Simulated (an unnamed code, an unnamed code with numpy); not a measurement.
Entries from a set of simulations; values are calculated unless marked as measured.

## Carriers in BaTiO3

Symmetry: R3m, No. 160, trigonal system. Conventional cell: a = 5.635 Å, b = 5.635 Å, c = 6.925 Å, α = 90.00°, β = 90.00°, γ = 120.00°. Nearest to Ba lie 12 O at 2.76 to 2.89 Å. Nearest to Ti lie 6 O at 1.88 to 2.12 Å. Nearest to O lie 2 Ti at 1.88 to 2.12 Å and 4 Ba at 2.76 to 2.89 Å. Farther neighbours and most contacts between anions are not listed.

```
Ba Ti O
1.0
     2.81729    1.62656    2.30833
    -2.81729    1.62656    2.30833
     0.00000   -3.25313    2.30833
Ba Ti O
1 1 3
Cartesian
  0.0000 0.0000 -0.0162
  0.0000 0.0000 3.3699
  0.0000 1.6063 2.3889
  -1.3911 -0.8031 2.3889
  1.3911 -0.8031 2.3889
```

```yaml
method: DFT PBEsol, scalar-relativistic, plane waves, PAW; PAW set soft_1
program: the unnamed code and the unnamed code with numpy post-processing
settings_of_one_run: cutoff 600 eV, 6×6×6 k-mesh, fixed occupations, PAW set soft 1
cost: 7 runs, 81 s in all on 4 threads of Arm Neoverse V1, shared host (the runs of this entry)
notes: At 300 K and 1e18 cm⁻³ the electrons give a Lorenz number of 2.14e-8 V²/K², against 1.86e-8 for one parabolic band: non-parabolic or further bands raise it, and so does an edge that the interpolation resolves poorly, so the value is rough. Semilocal functionals usually give gaps that are too small, and light masses that are too light along with them. Spin–orbit coupling is left out, which can shift and split bands of the heavier elements.
gap: 2.319 eV, indirect
valence_band_maximum: T
conduction_band_minimum: Γ
hole_masses_along_100_from_the_top_branch_down_m: 1.25, 1.67, 0.947
hole_masses_along_001_from_the_top_branch_down_m: 2.26, 0.936, 0.936
seebeck_coefficient_at_300_k_n_type_1e19_cm_minus3_x_y_z: -428, -428, -400 µV/K
seebeck_coefficient_at_300_k_p_type_1e19_cm_minus3_x_y_z: 548, 548, 550 µV/K
```

BaTiO3 has an indirect gap of 2.32 eV at this level, from T to Γ. The conduction edge is degenerate, so no single electron mass is given. At 1e20 cm⁻³ and 300 K the power factor over τ is larger for holes, by a factor of 1.4; equal relaxation times are assumed, which favours heavy bands.

[Launcher and loader lines and one remark on files are left out of these logs.]

[Logs are printed without paths, hosts, clocks, repeated set-up lines and the standing remarks that a program may print on its own settings, such as how far it seeks lower states.]

[Hosts, paths, dates, database ids (printed as entryN), source tags and the programs' standing remarks are cut or masked in the printed files.]
